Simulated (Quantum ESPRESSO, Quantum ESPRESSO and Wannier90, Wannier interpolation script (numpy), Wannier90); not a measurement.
## Strain and the Hall conductivities of In

How sensitive is the Hall response of In to the lattice?

Main program and level: Quantum ESPRESSO and Wannier90; PBE, plane waves, spinors with spin–orbit coupling; Wannier interpolation.

### 1. Starting point

It takes space group I4/mmm (No. 139, tetragonal). Conventional cell: a = 3.251 Å, b = 3.251 Å, c = 4.947 Å, α = 90.00°, β = 90.00°, γ = 90.00°. Nearest to In lie 12 In at 3.25 to 3.38 Å.

As a file:

```cif
data_structure
_symmetry_space_group_name_H-M 'P 1'
_symmetry_Int_Tables_number 1
_cell_length_a 3.3769
_cell_length_b 3.3769
_cell_length_c 3.3769
_cell_angle_alpha 122.453
_cell_angle_beta 122.453
_cell_angle_gamma 85.801
_cell_volume 26.14
loop_
_atom_site_label
_atom_site_type_symbol
_atom_site_fract_x
_atom_site_fract_y
_atom_site_fract_z
_atom_site_occupancy
In1 In 0.00000 0.00000 0.00000 1
```

The cell is taken from the Crystallography Open Database. 

### 2. Self-consistent run, Quantum ESPRESSO

Without spin–orbit coupling the spin Hall conductivity of a non-magnetic crystal vanishes, so the run uses two-component states. It also sets the energy scale for the windows of the Wannier step.

scf.in

```
&control
  calculation = 'scf', prefix = 'w', outdir = './tmp', pseudo_dir = './pseudo'
/
&system
  ibrav = 0, nat = 1, ntyp = 1
  ecutwfc = 60
  occupations = 'smearing', smearing = 'fd', degauss = 0.003675
  nbnd = 21
  noncolin = .true., lspinorb = .true.
/
&electrons
  conv_thr = 1e-09, mixing_beta = 0.4, mixing_mode = 'plain', electron_maxstep = 100
/
CELL_PARAMETERS angstrom
 -1.62547000 1.62547000 2.47370000
 1.62547000 -1.62547000 2.47370000
 1.62547000 1.62547000 -2.47370000
ATOMIC_SPECIES
 In 1.0 In.upf
ATOMIC_POSITIONS crystal
 In 0.00000000 0.00000000 0.00000000
K_POINTS automatic
 9 9 9 0 0 0
```

Command:

```bash
$ OMP_NUM_THREADS=1 mpirun -n 4 pw.x -nk 4 -in scf.in > scf.out
```

The program printed:

```text
[excerpt: banner, timings and solver notes left out]
Program PWSCF v.7.5 starts
     bravais-lattice index     =            0
     lattice parameter (alat)  =       6.3814  a.u.
     unit-cell volume          =     176.4256 (a.u.)^3
     number of atoms/cell      =            1
     number of atomic types    =            1
     number of electrons       =        13.00
     number of Kohn-Sham states=           21
[...]
Called by electrons:
     Called by c_bands:
     Called by *egterg:
     Called by h_psi:
                                        0.00s GPU  (     808 calls)
     General routines
     Parallel routines
=------------------------------------------------------------------------------=
   JOB DONE.
=------------------------------------------------------------------------------=
=------------------------------------------------------------------------------=
   JOB DONE.
=------------------------------------------------------------------------------=
[key lines of the parts left out:]
!    total energy              =    -132.83918974 Ry
the Fermi energy is    10.6145 ev
convergence has been achieved in   9 iterations
```

Run time: 16 s. Hardware: 4 MPI ranks of Intel Xeon at 2.70GHz, shared host; 62 s of CPU time.

Numbers from this step:

| Item | Value |
| --- | --- |
| Fermi energy | 10.61 eV |

The run, held to time reversal, converged; its Fermi energy lies at 10.61 eV on this program's zero.

### 3. States on the Wannier mesh

This interface needs every point of a uniform mesh, without symmetry, and many empty states for the outer window.

nscf.in

```
&control
  calculation = 'nscf', prefix = 'w', outdir = './tmp', pseudo_dir = './pseudo', verbosity = 'low'
/
&system
  ibrav = 0, nat = 1, ntyp = 1
  ecutwfc = 60
  occupations = 'smearing', smearing = 'fd', degauss = 0.003675
  nbnd = 24
  noncolin = .true., lspinorb = .true.
  nosym = .true., noinv = .true.
/
&electrons
  conv_thr = 1e-09, mixing_beta = 0.4, mixing_mode = 'plain', electron_maxstep = 100, diago_full_acc = .true.
/
CELL_PARAMETERS angstrom
 -1.62547000 1.62547000 2.47370000
 1.62547000 -1.62547000 2.47370000
 1.62547000 1.62547000 -2.47370000
ATOMIC_SPECIES
 In 1.0 In.upf
ATOMIC_POSITIONS crystal
 In 0.00000000 0.00000000 0.00000000
K_POINTS crystal
216
 0.0000000000 0.0000000000 0.0000000000 0.00462963
 0.0000000000 0.0000000000 0.1666666667 0.00462963
 0.0000000000 0.0000000000 0.3333333333 0.00462963
 ... (the rest of the uniform mesh)
```

Command:

```bash
$ OMP_NUM_THREADS=1 mpirun -n 4 pw.x -nk 4 -in nscf.in > nscf.out
```

The program printed:

```text
[excerpt: banner, timings and solver notes left out]
[banner, memory and clock lines left out]
     bravais-lattice index     =            0
     lattice parameter (alat)  =       6.3814  a.u.
     unit-cell volume          =     176.4256 (a.u.)^3
     number of atoms/cell      =            1
     number of atomic types    =            1
     number of electrons       =        13.00
     number of Kohn-Sham states=           24
     kinetic-energy cutoff     =      60.0000  Ry
     charge density cutoff     =     240.0000  Ry
[...]
The potential is recalculated from file :
     ./tmp/w.save/charge-density
     Starting wfcs are   18 randomized atomic wfcs +    6 random wfcs
     Band Structure Calculation
     c_bands:  2 eigenvalues not converged
     End of band structure calculation
     Number of k-points >= 100: set verbosity='high' to print the bands.
     the Fermi energy is    10.4387 ev
     (compare with:    10.6145 eV, computed in scf)
     XML data file, pseudopotentials, collected wavefunctions
                                        0.00s GPU  (    3291 calls)
                                        0.00s GPU  (    3291 calls)
```

Run time: 60 s. Hardware: 4 MPI ranks; 4 min of CPU time.

### 4. The interface to Wannier90

Overlaps between neighbouring points give spreads and the position operator; the spin matrices serve the spin current.

pw2wan.in

```
&inputpp
  outdir = './tmp', prefix = 'w', seedname = 'w'
  write_mmn = .true., write_amn = .true., write_spn = .true., spn_formatted = .true.
/
```

Command:

```bash
$ OMP_NUM_THREADS=1 mpirun -n 4 pw2wannier90.x -in pw2wan.in > pw2wannier90.out
```

The program printed:

```text
[excerpt: banner, timings and solver notes left out]
[banner, memory and clock lines left out]
     Reading nscf_save data
     ./tmp/w.save/
     IMPORTANT: XC functional enforced from input :
     Exchange-correlation= PBE
                           (   1   4   3   4   0   0   0)
     Any further DFT definition will be discarded
     Please, verify this is what you really want
     Reading collected, re-writing distributed wavefunctions
      Spin CASE ( non-collinear )
  Wannier mode is: standalone
  -----------------
  *** Reading nnkp
  -----------------
[...]
0.000000    0.000000    0.000000  1  1  1    1.000000
[... cut ...]
  *** Compute  A projections
  Number of local k points =      216
  AMN calculated
  ---------------
  *** Compute  M
  ---------------
  Number of local k points =      216
  MMN calculated
  ------------------
  *** Compute  Spin
  ------------------
  Number of local k points =      216
  SPIN calculated
  *** Orbital terms are not computed
  *** SHC terms are not computed
  ----------------
  *** Write bands
  ----------------
  *** Plot info is not printed
  *** Parity info is not printed
  ------------
  *** Stop pp
  ------------
     Internal routines:
     Internal routines:
```

Run time: 10 s. Hardware: 4 MPI ranks; 38 s of CPU time.

### 5. Subspace and localisation

Wannier90 first disentangles the subspace, then fixes the gauge.

w.win

```
num_wann = 8
num_bands = 14
exclude_bands = 1-10
dis_win_max = 23.74
dis_froz_max = 12.01
dis_num_iter = 200
dis_conv_tol = 1e-7
dis_mix_ratio = 0.8
num_iter = 200
conv_tol = 1e-6
conv_window = 4
num_print_cycles = 50
guiding_centres = true
spinors = true
spn_formatted = true
write_u_matrices = true
begin projections
f=0.000000,0.000000,0.000000:s;p
end projections
begin unit_cell_cart
ang
 -1.62547000 1.62547000 2.47370000
 1.62547000 -1.62547000 2.47370000
 1.62547000 1.62547000 -2.47370000
end unit_cell_cart
begin atoms_frac
In 0.00000000 0.00000000 0.00000000
end atoms_frac
mp_grid = 6 6 6
begin kpoints
 0.0000000000 0.0000000000 0.0000000000
 0.0000000000 0.0000000000 0.1666666667
 0.0000000000 0.0000000000 0.3333333333
 ... (the rest of the uniform mesh)
end kpoints
```

Command:

```bash
$ OMP_NUM_THREADS=1 mpirun -n 4 wannier90.x w > wannier90.out
```

The program printed:

```text
[excerpt: banners, tables of k-points and intermediate centres left out]
                                    SYSTEM
                                    ------
                              Lattice Vectors (Ang)
                    a_1    -1.625470   1.625470   2.473700
                    a_2     1.625470  -1.625470   2.473700
                    a_3     1.625470   1.625470  -2.473700
                   Unit Cell Volume:      26.14357  (Ang^3)
                        Reciprocal-Space Vectors (Ang^-1)
                    b_1     0.000000   1.932729   1.269997
[...]
 All done: wannier90 exiting
```

This step gave:

| Quantity | Value |
| --- | --- |
| gauge-invariant spread | 13.86 Å² |
| diagonal spread | 3.70e-4 Å² |
| off-diagonal spread | 7.380 Å² |
| total spread | 21.24 Å² |

Interpolated by postw90 (geninterp) along a path through the zone, the model misses the run's bands near the Fermi energy by 29 meV r.m.s. (60 meV at most).

### 6. Sums over the zone

Now the model is summed over the zone. Several meshes show the convergence; the finer ones use the symmetry of the state to skip equivalent points.

A script takes Wannier90's subspace and gauge as they are, with no iterations of its own, and reads the exact spin matrices. Pairs of states closer than 0.02 eV are damped in the spin and orbital sums (the key broadening serves the optics alone). Meshes are rounded to multiples of the Wannier mesh, and the results are averaged over the point group, which imposes its zeros and equalities. 

berry.in

```
seed = w
model = wannier90
reduce_mesh = true
fermi_energy = 10.61449
temperature = 300
threads = 4
electrons = 3
meshes = 36 36 36  84 84 84  120 120 120
outer_window = 0.81 23.74
frozen_window = 0.81 12.01
broadening = 0.1
```

Command:

```bash
$ python berry.py berry.in
```

The program printed:

```text
Wannier interpolation of Berry-phase quantities

 bands 14, functions 8, k-points 216 (6 6 6), neighbours 10
 states in the outer window: 10 to 12; frozen: 2 to 6
 subspace: Omega_I = 13.8587 A^2 [...]; least singular value of the projections 5.47e-01; [...]; share on the trial orbitals 0.9778
 total spread 21.2390 A^2
   n      centre (A)                     spread (A^2)
   1    0.0000    0.0000    0.0000     1.9563
   2    0.0000    0.0000    0.0000     1.9563
   3    0.0000    0.0000    0.0000     2.9881
   4    0.0000    0.0000    0.0000     2.9881
   5    0.0000    0.0000    0.0000     2.8375
   6    0.0000    0.0000    0.0000     2.8375
[...]
sums are averaged over 32 operations of the point group (16 with time reversal)
 Fermi level of the model for 3 electrons at 300 K: 10.5971 eV (-17 meV from the typed one)
 model ready after 2 s

 anomalous Hall conductivity at the Fermi level (S/cm)
   mesh            T = 0: yz          zx          xy    |  T: yz          zx          xy       seconds   points summed
   36   36   36          0.0         0.0         0.0  |         0.0         0.0         0.0       2.1     46656
   84   84   84          0.0         0.0         0.0  |         0.0         0.0         0.0       2.7     52704
  120  120  120          0.0         0.0         0.0  |         0.0         0.0         0.0       6.2    138456
 mesh 36 36 36: spin Hall z:xy x:yz y:zx    -112.6    -200.9    -195.8; orbital     806.4    1994.3     937.5; Nernst   0.000   0.000   0.000
 mesh 84 84 84: spin Hall z:xy x:yz y:zx    -122.0    -203.5    -197.8; orbital     776.4    2005.1     909.7; Nernst   0.000   0.000   0.000
 mesh 120 120 120: spin Hall z:xy x:yz y:zx    -120.6    -203.5    -197.8; orbital     779.0    2005.8     911.3; Nernst   0.000   0.000   0.000
 largest part removed by the averaging on the shifted mesh 36 36 36 (noise of model and mesh): ahc 0, shc 2, ohc 27

 at the Fermi level, T = 300 K: states below 3.000, density of states 0.406 /eV a cell
[...]
plasma energies xx yy zz (eV):   10.353   10.353   10.319
[...]
spin Hall conductivity ((hbar/e) S/cm); rows current, columns field
   x         0.0        0.0        0.0
             0.0        0.0     -203.5
             0.0      197.8        0.0
   y         0.0        0.0      203.5
             0.0        0.0        0.0
          -197.8        0.0        0.0
   z         0.0     -120.6        0.0
           120.6        0.0        0.0
             0.0        0.0        0.0
 orbital (atom-centred) Hall conductivity ((hbar/e) S/cm); rows current, columns field
   x         0.0        0.0        0.0
             0.0        0.0     2005.8
             0.0     -911.3        0.0
   y         0.0        0.0    -2005.8
             0.0        0.0        0.0
           911.3        0.0        0.0
   z         0.0      779.0        0.0
          -779.0        0.0        0.0
             0.0        0.0        0.0
[...]
done after 13 s
```

It took 13 s on 4 threads; peak memory 0.1 GiB.

The model follows the run's bands within 1.4 eV of the Fermi energy to 29 meV r.m.s. and 60 meV at worst, inside the 50 and 400 meV that were set as limits.

On the meshes from coarse to fine the spin Hall component z:xy at 300 K reads -113, -122 and -121 (hbar/e) S/cm. The last step changes it by about 1 %, so at the Fermi energy the sum has settled for this model.

T = 300 K, mesh [120, 120, 120]; the frozen window ends at +1.4 eV, and values beyond are untested. Spin Hall conductivity against shift of the Fermi energy, zero at the neutral filling; values in (hbar/e) S/cm:

| shift of the Fermi energy (eV) | z:xy | x:yz | y:zx |
| --- | --- | --- | --- |
| -1.50 | 130 | -15.2 | -16.2 |
| -1.40 | 20.9 | -21.6 | -23.3 |
| -1.30 | 2.3 | -23.6 | -25.2 |
| -1.20 | -2.6 | -28.5 | -30 |
| -1.10 | -3.9 | -40.1 | -41.6 |
| -1.00 | -5.1 | -62.8 | -64.5 |
| -0.90 | -7.1 | -107 | -109 |
| -0.80 | -9.7 | -175 | -179 |
| -0.65 | -15.4 | -260 | -266 |
| -0.55 | -21.3 | -266 | -273 |
| -0.45 | -29.7 | -265 | -273 |
| -0.35 | -43.1 | -273 | -282 |
| -0.25 | -68.6 | -278 | -285 |
| -0.15 | -95.3 | -255 | -257 |
| -0.05 | -115 | -224 | -221 |
| 0.00 | -121 | -204 | -198 |
| 0.05 | -117 | -180 | -172 |
| 0.15 | -88.8 | -141 | -130 |
| 0.25 | -64.1 | -111 | -101 |
| 0.35 | -47.6 | -89.5 | -81.4 |
| 0.45 | -36.7 | -75.2 | -68.3 |
| 0.55 | -28.8 | -65.2 | -59.4 |
| 0.65 | -23.4 | -58 | -53 |
| 0.80 | -17.6 | -51 | -47.2 |
| 0.90 | -15.2 | -48.1 | -45 |
| 1.00 | -13.4 | -46.2 | -43.6 |
| 1.10 | -12.3 | -45.1 | -43 |
| 1.20 | -11.4 | -44.7 | -43.1 |
| 1.30 | -10.6 | -44.7 | -43.7 |
| 1.40 | -10 | -45.1 | -44.6 |
| 1.50 | -9.6 | -45.9 | -45.9 |

### 7. The state with spin–orbit coupling, Quantum ESPRESSO

The cell is changed (volume strain -0.060, counted from the unstrained cell), and the chain is run anew.

The cell differs from the one that the last finished run ended in (a 3.377 → 3.308 Å, b 3.377 → 3.308 Å, c 3.377 → 3.308 Å).

scf.in, as its differences from that of step 2:

```diff
@@ -14,5 +14,5 @@
 CELL_PARAMETERS angstrom
- -1.62547000 1.62547000 2.47370000
- 1.62547000 -1.62547000 2.47370000
- 1.62547000 1.62547000 -2.47370000
+ -1.59228783 1.59228783 2.42320216
+ 1.59228783 -1.59228783 2.42320216
+ 1.59228783 1.59228783 -2.42320216
 ATOMIC_SPECIES
```

Command:

```bash
$ OMP_NUM_THREADS=1 mpirun -n 4 pw.x -nk 4 -in scf.in > scf.out
```

The program printed:

```text
[excerpt: banner, timings and solver notes left out]
[banner, memory and clock lines left out]
     bravais-lattice index     =            0
     lattice parameter (alat)  =       6.2512  a.u.
     unit-cell volume          =     165.8400 (a.u.)^3
     number of atoms/cell      =            1
     number of atomic types    =            1
     number of electrons       =        13.00
     number of Kohn-Sham states=           21
[...]
The total energy is F=E-TS. E is the sum of the following terms:
     one-electron contribution =     -30.39035261 Ry
     hartree contribution      =      26.45506854 Ry
     xc contribution           =     -40.06754388 Ry
     ewald contribution        =     -88.83341602 Ry
     convergence has been achieved in   9 iterations
     XML data file, charge density, pseudopotentials, collected wavefunctions
                                        0.00s GPU  (     788 calls)
                                        0.00s GPU  (     788 calls)
[key lines of the parts left out:]
!    total energy              =    -132.83658744 Ry
the Fermi energy is    11.5756 ev
```

It took 16 s on 4 MPI ranks; 60 s of CPU time.

This step gave:

```
Fermi energy : 11.58 eV
```

The run, held to time reversal, converged; its Fermi energy lies at 11.58 eV on this program's zero.

[end of part 1 of 2]

[Logs and program files are shortened in this print: banners, set-up blocks, solver, clock and traceback lines can be left out without a mark of their own.]

[Logs are printed without paths, hosts, clocks, repeated set-up lines and the standing remarks that a program may print on its own settings, such as how far it seeks lower states.]

[Hosts, paths, dates, database ids (printed as entryN), source tags and the programs' standing remarks are cut or masked in the printed files.]

[Where a cell is said to come from a database of computed structures, the database is the Materials Project.]

[Lattice constants of own cells that a recipe calls measured were typed without a cited source.]
